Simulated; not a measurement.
## InP (F-43m): vibrational entropy S against temperature, fitted and tested on a withheld row

The database entry behind the starting cell differs from later determinations by our own check (0.1 to 0.3 % short, probably kX units), so it need not match the best structure at ambient conditions.

System: InP (F-43m), 1 In and 1 P in the cell. Cell as run: a = 4.214, b = 4.214, c = 4.214 Å, angles 60.0, 60.0, 60.0°, 2 atoms. From the study “InP (F-43m): phonons and vibrational spectra”.

Method: DFT PBE, scalar-relativistic, plane waves, PAW; PAW set soft_1. Settings shared by all rows: cutoff 420 eV, 20×20×20 k-mesh, 2×2×2 q-mesh, fixed occupations, PAW set soft 1. The program's warnings: phonon interpolation lacks quadrupole term. Without the field, the optical modes at Γ form one degenerate level at 284 cm⁻¹. With the macroscopic field of the longitudinal modes the top of the zone-centre spectrum lies at 320 cm⁻¹, against 284 cm⁻¹ without it. The q mesh stands for a supercell only 8.4 Å across, so branches between the solved wavevectors are rough. These are harmonic frequencies at zero temperature: anharmonic shifts, linewidths and thermal expansion are left out.

Harmonic thermodynamic functions per atom, from the density of states. Interpolated from a 2×2×2 q mesh, rough between the solved points.

Computed values, one withheld:

| temperature (K) | vibrational entropy S (J/mol-atom/K) |
| --- | --- |
| 0 | 0.00 |
| 50 | 4.95 |
| 100 | 12.23 |
| 200 | 24.32 |
| 300 | 33.16 |
| 400 | 39.85 |
| 500 | 45.18 |
| 600 | 49.60 |
| 700 | ? |
| 800 | 56.65 |
| 900 | 59.56 |
| 1000 | 62.16 |

Q: Fit the rows given and predict the vibrational entropy S at temperature = 700 K.

**Law.** At high temperature the harmonic entropy is S = 3R [ln(T/θ₀) + 1] + b/T², with kθ₀ the geometric mean of ħω, so S − 3R ln T is a straight line in 1/T² (3R = 24.943 J/(mol K), T in K). Only rows from 300 K up are used. In symbols, S − 3R ln T = c0 + c1 (10⁴/T²), with vibrational entropy S in J/mol-atom/K.

**Fit.** Least squares on 7 rows: the means are 0.0399084 for 10⁴/T² and -109.836 for S − 3R ln T; the sums about the means are Sxx = 0.00797109 and Sxy = 0.0814371. So c1 = Sxy/Sxx = 10.2166 and c0 = -109.836 − c1 × 0.0399084 = -110.243.

```
temperature (K)    10⁴/T²  S − 3R ln T  computed     fit  computed − fit
            300   0.11111    -109.1117     33.16  33.164          -0.004
            400    0.0625    -109.5975     39.85  39.843           0.007
            500      0.04    -109.8335     45.18  45.179           0.001
            600  0.027778    -109.9612     49.60  49.602          -0.002
            800  0.015625    -110.0869     56.65  56.654          -0.004
            900  0.012346    -110.1149     59.56  59.558           0.002
           1000      0.01    -110.1429     62.16  62.162          -0.002
```

The intercept is 3R (1 − ln θ₀), so θ₀ = exp(1 − c0/3R) = 226 K, or 157 cm⁻¹.

**Prediction.** At temperature = 700 K, 10⁴/T² = 0.020408, the fit gives S − 3R ln T = -110.0345, so the law predicts 53.372 J/mol-atom/K. The computed value is 53.37 J/mol-atom/K, within one unit of its last digit of the prediction. The row lies between fitted rows, so this is an interpolation.

Cost of the run (DFPT phonons, PBE, InP, 2 atoms, k-mesh 20×20×20, cutoff 420 eV, q-mesh 2×2×2): 1.8 min of wall time on 4 threads of Intel Xeon Platinum 8488C (Sapphire Rapids), shared host.

[Logs are printed without paths, hosts, clocks, repeated set-up lines and the standing remarks that a program may print on its own settings, such as how far it seeks lower states.]

[Hosts, paths, dates, database ids (printed as entryN), source tags and the programs' standing remarks are cut or masked in the printed files.]
